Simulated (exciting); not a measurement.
# LiLuO2: the Lu L₃ edge from the Bethe–Salpeter equation, part 2 of 2

How far do the exchange and direct terms reshape the Lu L₃ edge of LiLuO2?

exciting sodium; X-ray absorption, core-level Bethe-Salpeter equation, exchange and statically screened direct term, Tamm-Dancoff, all-electron LAPW+lo LDA.

So far. Step 6 (Exchange alone): Maxima (height): 7.4 eV (0.94). The spectrum is that of the independent-particle run within 1 %. Step 7 (Another input): Wall time by task: scrgeneigvec 20 s, scrwritepmat 8.6 s, screen 1.9 min, scrcoulint 15 min, bse 65 s.

### 8. A changed run

In this try the input is made faulty on purpose, to show what that does.

input.xml reads:

```
<input>
  <title>LiLuO2</title>
  <structure speciespath="." autormt="false" epslat="1.0e-5">
    <crystal>
      <basevect>-4.0719960822 4.0719960822 9.4070864287</basevect>
      <basevect>4.0719960822 -4.0719960822 9.4070864287</basevect>
      <basevect>4.0719960822 4.0719960822 -9.4070864287</basevect>
    </crystal>
    <species speciesfile="Lu.xml" rmt="2.240">
      <atom coord="0.7500000000 0.2500000000 0.5000000000"/>
      <atom coord="0.0000000000 0.0000000000 0.0000000000"/>
    </species>
    <species speciesfile="O.xml" rmt="1.738">
      <atom coord="0.9738813000 0.4738813000 0.5000000000"/>
      <atom coord="0.5261187000 0.0261187000 0.5000000000"/>
      <atom coord="0.2238813000 0.2238813000 0.0000000000"/>
      <atom coord="0.7761187000 0.7761187000 0.0000000000"/>
    </species>
    <species speciesfile="Li.xml" rmt="2.240">
      <atom coord="0.5000000000 0.5000000000 0.0000000000"/>
      <atom coord="0.2500000000 0.7500000000 0.5000000000"/>
    </species>
  </structure>
  <groundstate do="skip" xctype="LDA_PW" ngridk="3 3 5" rgkmax="6.5" gmaxvr="14" nempty="8" swidth="0.001" maxscl="100" epsengy="1e-5"/>
  <xs xstype="BSE" ngridk="2 2 2" ngridq="2 2 2" vkloff="0 0 0" rgkmax="6.5" nempty="46" gqmax="3" lmaxapwwf="5" lmaxemat="3" broad="0.08599" tevout="true">
    <energywindow intv="335.118 336.735" points="439"/>
    <screening screentype="full" nempty="71"/>
    <BSE xas="true" xasspecies="1" xasatom="1" xasedge="L3" bsetype="singlet" nstlxas="1 42"/>
    <qpointset>
      <qpoint>0 0 0</qpoint>
    </qpointset>
    <plan>
      <doonly task="xsgeneigvec"/>
      <doonly task="writepmatxs"/>
      <doonly task="scrgeneigvec"/>
      <doonly task="scrwritepmat"/>
      <doonly task="screen"/>
      <doonly task="scrcoulint"/>
    </plan>
  </xs>
</input>
```

input.xml for the exchange start (cutoff and plan only) reads:

```
  gqmax="2"
  <plan>
    <doonly task="exccoulint"/>
  </plan>
```

input.xml for the last start (plan only) reads:

```
  <plan>
    <doonly task="bse"/>
  </plan>
```

The run is started by

```console
$ OMP_NUM_THREADS=1 mpirun -n 4 exciting
$ OMP_NUM_THREADS=1 mpirun -n 4 exciting
$ OMP_NUM_THREADS=4 exciting
```

Numbers of over 12 decimals in the logs are rounded to 6 here.

Log:

```text
| EXCITING SODIUM started for task xsgeneigvec ( 301)                          =
One-shot GS runs for BSE calculations
One-shot GS runs for k+qmt/2 grids
Info(xsgeneigvec): Generating eigenvectors for Q-point      1
Info(xsgeneigvec): Generation of eigenvectors finished
| EXCITING SODIUM started for task writepmatxs ( 320)                          =
Info(writepmatxs): Momentum matrix elements finished
| EXCITING SODIUM started for task scrgeneigvec ( 401)                         =
One-shot GS runs for BSE calculations
One-shot GS runs for k+qmt/2 grids
[...]
Info(setup_bse_block): Setting up RR part of hamiltonian
Info(setup_bse_block): Singlet spin state
Info(bse): Diagonalizing RR Hamiltonian (TDA)
Info(bse): Invoking Lapack routine ZHEEVR
      1344 eigen solutions found in the interval:
         i1=       1 i2=    1344
Info(bse): Writing excition energies and oscillator strengths to text file.
Info(makespectrum_dist): Making spectrum using formula for coupling with time reversed AR basis.
Info(makespectrum_dist): Using formalism for vanishing momentum transfer.
Info(writederived): Writing quantities derived from the macroscopic dielectric function.
Info(bselauncher): Spectrum finished for iqmt=  1
Info(bselauncher): All done for BSE type singlet
```

Run time: 8.7 min. Hardware: 4 MPI ranks of Arm Neoverse N1, shared host.

Wall time by task: xsgeneigvec 13 s, writepmatxs 11 s, scrgeneigvec 7.6 s, scrwritepmat 8.4 s, screen 2.1 min, scrcoulint 96 s, exccoulint 4.2 min, bse 4.1 s.

The input has a fault: a coarse mesh through the zone centre samples only symmetric points. In all it changes the k mesh from 3×3×3 to 2×2×2 and mesh offset from shifted to 0 0 0. The spectrum differs from the singlet run by 3 % r.m.s. The highest maximum lies at 1.9 eV (1.05), against 2.1 eV (1.00). The first bright state moves from -1.22 to -1.32 eV. The lowest bare transition of this run lies at 0.00 eV, against 0.41. A coarse mesh samples few band energies, and it inflates the long-range part of the attraction. Symmetric points repeat the same band energies.

| E (eV) | first run | this run |
| --- | --- | --- |
| -11.0 | 0.07 | 0.07 |
| -10.0 | 0.08 | 0.08 |
| -9.0 | 0.10 | 0.10 |
| -8.0 | 0.12 | 0.12 |
| -7.0 | 0.15 | 0.15 |
| -6.0 | 0.20 | 0.20 |
| -5.0 | 0.27 | 0.27 |
| -4.0 | 0.39 | 0.38 |
| -3.0 | 0.57 | 0.55 |
| -2.0 | 0.80 | 0.78 |
| -1.0 | 0.97 | 0.96 |
| 0.0 | 0.99 | 1.01 |
| 1.0 | 0.98 | 1.03 |
| 2.0 | 1.00 | 1.05 |
| 3.0 | 0.97 | 0.99 |
| 4.0 | 0.85 | 0.83 |
| 5.0 | 0.69 | 0.67 |
| 6.0 | 0.57 | 0.56 |
| 7.0 | 0.48 | 0.48 |
| 8.0 | 0.41 | 0.41 |
| 9.0 | 0.35 | 0.36 |
| 10.0 | 0.31 | 0.32 |
| 11.0 | 0.28 | 0.29 |
| 12.0 | 0.26 | 0.26 |
| 13.0 | 0.25 | 0.25 |
| 14.0 | 0.25 | 0.25 |
| 15.0 | 0.25 | 0.25 |
| 16.0 | 0.24 | 0.25 |
| 17.0 | 0.24 | 0.26 |
| 18.0 | 0.24 | 0.26 |
| 19.0 | 0.24 | 0.26 |
| 20.0 | 0.23 | 0.25 |
| 21.0 | 0.21 | 0.23 |

### 9. The levels of theory side by side

| level | curve passes 0.15 (eV) | highest maximum (eV) | its height |
| --- | --- | --- | --- |
| IP | -2.8 | 7.4 | 0.94 |
| RPA | -2.8 | 7.4 | 0.94 |
| singlet | -7.0 | 2.1 | 1.00 |

| E (eV) | IP | RPA | singlet |
| --- | --- | --- | --- |
| -11.0 | 0.04 | 0.04 | 0.07 |
| -10.0 | 0.04 | 0.04 | 0.08 |
| -9.0 | 0.05 | 0.05 | 0.10 |
| -8.0 | 0.05 | 0.05 | 0.12 |
| -7.0 | 0.06 | 0.06 | 0.15 |
| -6.0 | 0.07 | 0.07 | 0.20 |
| -5.0 | 0.09 | 0.09 | 0.27 |
| -4.0 | 0.11 | 0.11 | 0.39 |
| -3.0 | 0.14 | 0.14 | 0.57 |
| -2.0 | 0.19 | 0.19 | 0.80 |
| -1.0 | 0.26 | 0.26 | 0.97 |
| 0.0 | 0.36 | 0.36 | 0.99 |
| 1.0 | 0.50 | 0.50 | 0.98 |
| 2.0 | 0.65 | 0.65 | 1.00 |
| 3.0 | 0.76 | 0.76 | 0.97 |
| 4.0 | 0.83 | 0.83 | 0.85 |
| 5.0 | 0.86 | 0.86 | 0.69 |
| 6.0 | 0.89 | 0.89 | 0.57 |
| 7.0 | 0.94 | 0.94 | 0.48 |
| 8.0 | 0.92 | 0.92 | 0.41 |
| 9.0 | 0.81 | 0.81 | 0.35 |
| 10.0 | 0.67 | 0.67 | 0.31 |
| 11.0 | 0.55 | 0.55 | 0.28 |
| 12.0 | 0.47 | 0.47 | 0.26 |
| 13.0 | 0.40 | 0.40 | 0.25 |
| 14.0 | 0.36 | 0.36 | 0.25 |
| 15.0 | 0.34 | 0.34 | 0.25 |
| 16.0 | 0.33 | 0.33 | 0.24 |
| 17.0 | 0.32 | 0.32 | 0.24 |
| 18.0 | 0.32 | 0.32 | 0.24 |
| 19.0 | 0.32 | 0.32 | 0.24 |
| 20.0 | 0.32 | 0.32 | 0.23 |
| 21.0 | 0.32 | 0.32 | 0.21 |

### 10. What came out

```
absorber and edge   : Lu L₃, atom 1
surroundings        : 4 O at 2.17 Å and 2 O at 2.23 Å (distorted octahedral, site symmetry -4m2)
first bright state  : -1.22 eV from the Kohn–Sham onset, on this mesh
highest maximum     : 2.1 eV
cost of the BSE run : 45 min on 4 MPI ranks of Arm Neoverse N1, shared host; the last task ran on as many threads
```

Is a core exciton bound? Yes on this mesh: the first bright state (over 5 % of the brightest) lies at -1.22 eV from the Kohn–Sham onset and at -1.64 eV from the lowest bare transition of its own mesh. Exchange alone changes the independent-particle spectrum by 0.0 % r.m.s. With 27 k points the binding energies are rough, and fine structure above the first lines is partly noise of the mesh. The kernel cutoff is low for a compact core orbital, so the effect of exchange is a lower bound. The zero comes from the unshifted 3×3×5 ground-state mesh; it is exact only where the band minimum lies on that mesh. The conduction states carry no spin here, so the exchange coupling to the spinor core hole is only partly held. This core level is treated alone, with no coupling to its spin–orbit partner. The Kohn–Sham onset, 9131 eV, is no photon energy (tabulated edge of the element: 9244 eV): the scale needs a rigid shift. No quasiparticle correction widens the gap or stretches the bands. Vibrations and energy-dependent lifetimes are left out. The structure is a Materials Project entry, computed there, and may be a hypothetical form.

[Banner, clock and machine lines of the logs are left out without a mark of their own.]

[Logs are printed without paths, hosts, clocks, repeated set-up lines and the standing remarks that a program may print on its own settings, such as how far it seeks lower states.]

[Hosts, paths, dates, database ids (printed as entryN), source tags and the programs' standing remarks are cut or masked in the printed files.]
